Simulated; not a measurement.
**Ca_Cs in CsCaF3 (Pm-3m), charge 0**

How does the lattice of CsCaF3 (Pm-3m) respond to Ca_Cs at charge 0, and which states lie at the filling edge? The model is a cell of 60 host atoms with 1 Cs taken out and 1 Ca put in.

Program: an electronic-structure code. Level of theory: plane-wave PAW DFT, PBEsol; relaxation and single points of a defect supercell. Results are calculated unless marked as measured.

This is a report of a sequence of runs, with most program output left out.

## Step 1: The structure

The cell holds 60 atoms: 11 Cs, 13 Ca and 36 F. Its edges and angles: a = 10.048 Å, b = 12.710 Å, c = 8.987 Å, α = 90.0°, β = 90.0°, γ = 108.4°. It derives from CsCaF3 (space group Pm-3m). Nearest the centre at fractional (0.667, 0.667, 0.500): Ca48 at 0.00 Å, F42 at 3.18 Å, F57 at 3.18 Å, F58 at 3.18 Å, F39 at 3.18 Å, F54 at 3.18 Å, F30 at 3.18 Å, F38 at 3.18 Å.

Screening for the image-charge correction: ε∞ = 2.41, ε0 = 9.75, from a response run on this crystal (DFPT, PBEsol) at that run's own cell.

The cell's shortest repeat is 9.0 Å.

The run is spin-polarised, with the moment locked to 1 μB.

## Step 2: Geometry, PBEsol

Each atom starts 0.05 Å or so off its site in a random direction: a symmetric start keeps its symmetry, and would miss off-centre moves and Jahn–Teller distortions. Forces are taken at one point at (¼, ¼, ¼). The electron count is odd, so at least one spin is unpaired; this run locks the moment at 1 μB.

File q0_M1.relax/input.yaml:

```yaml
crystal:
  lattice:
    - [8.98746522, 4.49373261, 0.0]
    - [-8.98746522, 8.98746522, 0.0]
    - [0.0, 0.0, 8.98746522]
  atoms:
    - { symbol: Cs, position: [0.0, 0.0, 0.0] }
    - { symbol: Cs, position: [0.33333333, 0.33333333, 0.0] }
    - { symbol: Cs, position: [0.66666667, 0.16666667, 0.0] }
    - { symbol: Ca, position: [0.0, 0.25, 0.25] }
    - { symbol: Ca, position: [0.33333333, 0.08333333, 0.25] }
    - { symbol: Ca, position: [0.66666667, 0.41666667, 0.25] }
    - { symbol: F, position: [0.16666667, 0.16666667, 0.25] }
    - { symbol: F, position: [0.5, 0.0, 0.25] }
    - { symbol: F, position: [0.83333333, 0.33333333, 0.25] }
    - { symbol: F, position: [0.16666667, 0.41666667, 0.25] }
    - { symbol: F, position: [0.5, 0.25, 0.25] }
    - { symbol: F, position: [0.83333333, 0.08333333, 0.25] }
    - { symbol: F, position: [0.0, 0.25, 0.0] }
    - { symbol: F, position: [0.33333333, 0.08333333, 0.0] }
    - { symbol: F, position: [0.66666667, 0.41666667, 0.0] }
    - { symbol: Cs, position: [0.0, 0.0, 0.5] }
    - { symbol: Cs, position: [0.33333333, 0.33333333, 0.5] }
    - { symbol: Cs, position: [0.66666667, 0.16666667, 0.5] }
    - { symbol: Ca, position: [0.0, 0.25, 0.75] }
    - { symbol: Ca, position: [0.33333333, 0.08333333, 0.75] }
    - { symbol: Ca, position: [0.66666667, 0.41666667, 0.75] }
    - { symbol: F, position: [0.16666667, 0.16666667, 0.75] }
    - { symbol: F, position: [0.5, 0.0, 0.75] }
    - { symbol: F, position: [0.83333333, 0.33333333, 0.75] }
    - { symbol: F, position: [0.16666667, 0.41666667, 0.75] }
    - { symbol: F, position: [0.5, 0.25, 0.75] }
    - { symbol: F, position: [0.83333333, 0.08333333, 0.75] }
    - { symbol: F, position: [0.0, 0.25, 0.5] }
    - { symbol: F, position: [0.33333333, 0.08333333, 0.5] }
    - { symbol: F, position: [0.66666667, 0.41666667, 0.5] }
    - { symbol: Cs, position: [0.0, 0.5, 0.0] }
    - { symbol: Cs, position: [0.33333333, 0.83333333, 0.0] }
    - { symbol: Cs, position: [0.66666667, 0.66666667, 0.0] }
    - { symbol: Ca, position: [0.0, 0.75, 0.25] }
    - { symbol: Ca, position: [0.33333333, 0.58333333, 0.25] }
    - { symbol: Ca, position: [0.66666667, 0.91666667, 0.25] }
    - { symbol: F, position: [0.16666667, 0.66666667, 0.25] }
    - { symbol: F, position: [0.5, 0.5, 0.25] }
    - { symbol: F, position: [0.83333333, 0.83333333, 0.25] }
    - { symbol: F, position: [0.16666667, 0.91666667, 0.25] }
    - { symbol: F, position: [0.5, 0.75, 0.25] }
    - { symbol: F, position: [0.83333333, 0.58333333, 0.25] }
    - { symbol: F, position: [0.0, 0.75, 0.0] }
    - { symbol: F, position: [0.33333333, 0.58333333, 0.0] }
    - { symbol: F, position: [0.66666667, 0.91666667, 0.0] }
    - { symbol: Cs, position: [0.0, 0.5, 0.5] }
    - { symbol: Cs, position: [0.33333333, 0.83333333, 0.5] }
    - { symbol: Ca, position: [0.66666667, 0.66666667, 0.5] }
    - { symbol: Ca, position: [0.0, 0.75, 0.75] }
    - { symbol: Ca, position: [0.33333333, 0.58333333, 0.75] }
    - { symbol: Ca, position: [0.66666667, 0.91666667, 0.75] }
    - { symbol: F, position: [0.16666667, 0.66666667, 0.75] }
    - { symbol: F, position: [0.5, 0.5, 0.75] }
    - { symbol: F, position: [0.83333333, 0.83333333, 0.75] }
    - { symbol: F, position: [0.16666667, 0.91666667, 0.75] }
    - { symbol: F, position: [0.5, 0.75, 0.75] }
    - { symbol: F, position: [0.83333333, 0.58333333, 0.75] }
    - { symbol: F, position: [0.0, 0.75, 0.5] }
    - { symbol: F, position: [0.33333333, 0.58333333, 0.5] }
    - { symbol: F, position: [0.66666667, 0.91666667, 0.5] }
  host:
    repeats: [1, 2, 2]
    atoms:
      - { symbol: Cs, position: [0.0, 0.0, 0.0] }
      - { symbol: Cs, position: [0.33333333, 0.66666667, 0.0] }
      # ... 13 more atoms of the perfect host
basis:
  ecutwfc: 420
  xc_grid: 2
hamiltonian:
  xc: pbesol
kpoints:
  mp_grid: { grid: [1, 1, 1], shift: [0.25, 0.25, 0.25] }
magnetization:
  spin_polarized: true
  initial_magnetization: 1
  spin_locking: { lock_magnetization: hard }
scf:
  occupations: { method: fixed }
  max_iter: 100
output:
  forces: true
  charged_corrections:
    epsilon: 2.41
    static_epsilon: 9.75
    defect_position: [0.666667, 0.666667, 0.5]
relax:
  f_tol: 0.02
  max_steps: 80
  random_displacement: { amplitude: 0.05, seed: 3598 }
checkpoint:
  write: "../q0_M1.relax.run"
  compress: false
  write_wavefunctions: true
  write_every: 100000
```

Launch:

```console
dft run input.yaml --threads 4 --pin off --max-ram 7536MiB --backend cpu --events-out ev --progress --plain --runs-dir out
```

Run time: 5.8 min. Hardware: 4 threads of Arm Neoverse V2, shared host; peak memory 3.5 GiB.

Relaxation path:

```csv
step,energy less that of the first step (eV),largest force component (eV/Å)
1,0.0000,0.7122
2,-0.2181,0.3031
3,-0.5286,0.3187
4,-0.7697,0.3776
5,-0.9870,0.3068
6,-1.2465,0.4521
7,-1.3853,0.5564
8,-1.4288,0.2683
9,-1.4712,0.0406
10,-1.4788,0.0191
11,-1.4788,0.0325
12,-1.4795,0.0094
```

Relaxation step 11 was tried and not accepted.

The atoms that moved most (Å, from the sites as typed, ahead of the random displacement, the mean shift of all atoms taken out):

```csv
atom,dx,dy,dz,length
Ca48,0.919,-0.002,-0.002,0.919
F57,-0.219,-0.003,-0.263,0.343
F58,-0.224,-0.256,0.000,0.340
F42,-0.217,-0.003,0.261,0.340
F30,-0.232,0.240,0.000,0.333
F56,-0.210,-0.002,0.224,0.307
F41,-0.209,-0.002,-0.224,0.306
F60,-0.189,0.233,0.000,0.300
```

The largest force component ends at 0.0094 eV/Å, within the tolerance of 0.02 eV/Å. The energy fell by 1.48 eV, counted from the randomly displaced start.

Neighbours of Ca48 at the end:

| atom | distance (Å) |
| --- | --- |
| F42 | 2.274 |
| F57 | 2.274 |
| F58 | 2.278 |
| F30 | 2.286 |
| F38 | 3.405 |
| F39 | 3.410 |
| F54 | 3.414 |
| F53 | 3.414 |

## Step 3: Single point on the relaxed structure

Defect states can disperse in a cell of this size, so the energy is taken again at a 2×2×2 shifted mesh, on the relaxed structure. This run also reports how far each state near the gap is spread, and the spin density at the nuclei.

The sampling is now a 2×2×2 shifted mesh.

File q0_M1.point/input.yaml:

```yaml
crystal:
  checkpoint: "../q0_M1.relax.run"
  host: checkpoint
basis:
  ecutwfc: 420
  xc_grid: 2
hamiltonian:
  xc: pbesol
kpoints:
  mp_grid: { grid: [2, 2, 2], shift: [0.5, 0.5, 0.5] }
magnetization:
  spin_polarized: true
  initial_magnetization: 1
  spin_locking: { lock_magnetization: hard }
scf:
  occupations: { method: fermi_dirac, width: 0.01 }
  max_iter: 100
output:
  forces: true
  eigenvalues: true
  charged_corrections:
    epsilon: 2.41
    static_epsilon: 9.75
    defect_position: [0.666667, 0.666667, 0.5]
  eigenstates: { localisation: true }
  populations: true
  efg: {}
  band_densities: [{ bands: [v1, v1] }, { bands: [c1, c1] }]
  write_density: true
  write_potential: true
  volumetric_format: npy
  elf: true
checkpoint:
  read: "../q0_M1.relax.run"
  write: "../q0_M1.point.run"
  compress: false
  write_wavefunctions: false
  write_every: 100000
```

It took 3.6 min on 4 threads; peak memory 6.1 GiB; 13 min of CPU time.

Under PBEsol at a 2×2×2 shifted mesh the largest force component on this structure is 0.02 eV/Å.

States next to the filling edge at the first k-point, on the run's own zero (eigenstates.tsv). The participation number counts the atoms that a state is spread over, of 60; bands count from 0.

```csv
spin,band,energy (eV),occupation,participation,largest share on,share
down,234,2.592,1.00,11.6,F59,0.21
down,235,2.606,1.00,11.3,F44,0.21
down,236,2.619,1.00,13.5,F56,0.15
down,237,2.639,1.00,15.1,F8,0.11
down,238,2.666,1.00,7.7,F45,0.27
down,239,2.728,1.00,7.5,F45,0.25
down,240,9.642,0.00,11.8,Ca48,0.25
down,241,10.444,0.00,41.7,Ca48,0.08
down,242,10.695,0.00,25.7,Ca48,0.14
down,243,10.736,0.00,3.8,Ca48,0.50
down,244,10.819,0.00,9.0,Ca48,0.31
up,235,2.599,1.00,15.6,F44,0.16
up,236,2.610,1.00,13.4,F45,0.15
up,237,2.632,1.00,15.0,F44,0.12
up,238,2.659,1.00,7.2,F45,0.30
up,239,2.718,1.00,7.2,F45,0.27
up,240,8.716,1.00,6.0,Ca48,0.37
up,241,10.223,0.00,13.8,Ca48,0.24
up,242,10.317,0.00,5.5,Ca48,0.40
up,243,10.516,0.00,14.0,Ca48,0.24
up,244,10.657,0.00,3.7,Ca48,0.51
up,245,10.671,0.00,20.3,Ca48,0.18
```

Under PBEsol at the first k-point of a 2×2×2 shifted mesh, the highest filled state is spin up, spread over 6 of 60 atoms, and the lowest empty one, 0.93 eV above it, is spin down, spread over 12 of 60 atoms.

Löwdin populations of the atoms near the centre, and their excess over far atoms of the same element, which can also hold differences between inequivalent host sites (the log counts sites from 0):

```csv
atom,distance from the centre (Å),electrons,excess
Ca48,0.92,8.629,0.369
F57,2.84,7.765,-0.002
F58,2.84,7.765,-0.002
F42,2.84,7.765,-0.002
F30,2.84,7.765,-0.002
F38,3.29,7.767,0.000
F39,3.29,7.768,0.001
F54,3.29,7.768,0.001
```

The largest moments in the atoms' spheres: Ca48 0.05, F60 0.01, F59 0.01, F56 0.01, F41 0.01, Cs47 0.01 μB.

Isotropic hyperfine couplings from the contact spin densities (Fermi contact term with core polarisation, no dipolar part), the largest:

| atom | isotope | distance from the centre (Å) | contact spin density (e/Å³) | A (MHz) |
| --- | --- | --- | --- | --- |
| Ca48 | 43Ca | 0.92 | 5.03 | -224.5 |
| F59 | 19F | 3.42 | 0.267 | 166.5 |
| F60 | 19F | 3.48 | 0.261 | 162.8 |
| F56 | 19F | 3.48 | 0.255 | 159.0 |
| F41 | 19F | 3.48 | 0.254 | 158.4 |
| F57 | 19F | 2.84 | 0.207 | 129.0 |
| F42 | 19F | 2.84 | 0.206 | 128.5 |
| F58 | 19F | 2.84 | 0.205 | 128.1 |
| F54 | 19F | 3.29 | 0.204 | 127.1 |
| F39 | 19F | 3.29 | 0.204 | 127.1 |

Spin density in the ab plane at fractional z = 0.500, through the centre, with atoms of Cs and F and Ca within 0.45 Å of it.

Ten even steps from '0' (-0.001 e/Å³) to '9' (0.063 e/Å³), each cell a mean:
```
0000000000000000000100000000
0000000000000000004400000000
0000000000000000001000000000
0000000000000000001111110000
0000000000000011223332210000
0000000000000123456653110000
0000000000001234689741000010
0000000000001246899413100000
0000000000001246773264321000
0000000004101234421334631000
0000000113001122210001211000
0000000000000111000000000000
0000000000000000001100000000
0000000000000000000000000000
0000000000000000000000000000
0000000000000000000000000000
0000000000000000000000000000
0000000000000000000000000000
0000000000000000000000000000
0000000000000000000000000000
0000000000000000000000000000
0000000000000000000000000000
0000000000000000000000000000
0000000000000000000000000000
```
Columns run along a (10.0 Å), rows up along b (12.7 Å). Atoms in or near the plane, at fractional coordinates: Cs at (0.00, 0.00), Cs at (0.33, 0.33), Cs at (0.67, 0.16), F at (0.00, 0.25), F at (0.33, 0.08), F at (0.67, 0.44), Cs at (0.01, 0.49), Cs at (0.35, 0.83), Ca at (0.73, 0.63), F at (0.96, 0.74), F at (0.31, 0.57), F at (0.67, 0.94).

Valence density in the ab plane at fractional z = 0.500, through the centre, with atoms of Cs and F and Ca within 0.45 Å of it. It is the smooth field of the valence electrons, not physical close to the nuclei.

Values in units of 1e0 e/Å³, 13 rows by 16 columns, each cell a mean:
```
0.8 0.4 0.1 0.0 0.1 0.2 0.2 0.1 0.1 0.5 6.0 4.6 0.3 0.1 0.7 0.9
0.1 0.0 0.0 0.1 0.6 0.8 0.9 0.5 0.1 0.4 1.5 0.6 0.1 0.0 0.1 0.2
1.0 0.1 0.0 0.3 1.0 0.7 0.8 0.3 0.0 0.0 0.0 0.0 0.0 0.0 0.2 1.7
1.9 0.1 0.0 0.1 0.3 0.3 0.1 0.0 0.0 0.0 0.1 0.3 0.5 0.2 1.7 7.3
0.1 0.1 0.0 0.0 0.4 0.9 0.2 0.0 0.0 0.1 0.7 4.2 4.0 0.6 0.2 0.3
0.7 0.6 0.2 0.4 5.0 6.0 0.5 0.0 0.0 0.0 0.5 1.8 0.9 0.1 0.1 0.4
0.5 0.9 0.2 0.2 0.6 0.4 0.1 0.0 0.0 0.2 2.3 2.3 0.3 0.1 0.5 0.9
0.7 0.3 0.0 0.1 0.3 0.7 0.6 0.2 0.1 0.7 5.5 2.7 0.2 0.1 0.3 0.7
0.4 0.2 0.1 0.4 0.9 0.5 1.0 0.3 0.0 0.1 0.1 0.1 0.0 0.0 0.0 0.2
6.6 0.8 0.1 0.3 0.8 0.7 0.4 0.1 0.0 0.1 0.4 0.5 0.3 0.1 0.2 3.7
1.0 0.1 0.0 0.0 0.1 0.2 0.2 0.1 0.1 0.7 0.7 0.9 0.7 0.1 0.2 1.2
0.4 0.3 0.1 0.1 1.3 6.6 2.0 0.1 0.2 0.8 0.8 0.7 0.2 0.0 0.0 0.2
0.7 0.9 0.2 0.1 1.1 2.5 0.4 0.0 0.0 0.1 0.3 0.3 0.1 0.1 0.4 0.8
```
Columns run along a (10.0 Å), rows up along b (12.7 Å). Atoms in or near the plane, at fractional coordinates: Cs at (0.00, 0.00), Cs at (0.33, 0.33), Cs at (0.67, 0.16), F at (0.00, 0.25), F at (0.33, 0.08), F at (0.67, 0.44), Cs at (0.01, 0.49), Cs at (0.35, 0.83), Ca at (0.73, 0.63), F at (0.96, 0.74), F at (0.31, 0.57), F at (0.67, 0.94).

(Part 1 of 2 ends here.)

[Logs are printed without paths, hosts, clocks, repeated set-up lines and the standing remarks that a program may print on its own settings, such as how far it seeks lower states.]

[Hosts, paths, dates, database ids (printed as entryN), source tags and the programs' standing remarks are cut or masked in the printed files.]

[A defect's name tells the site on which it was built; relaxed atoms can leave that site.]

[For some hosts the program warned that the k-mesh of the response run may be too coarse for force constants and the static dielectric constant; such warnings are not shown here.]
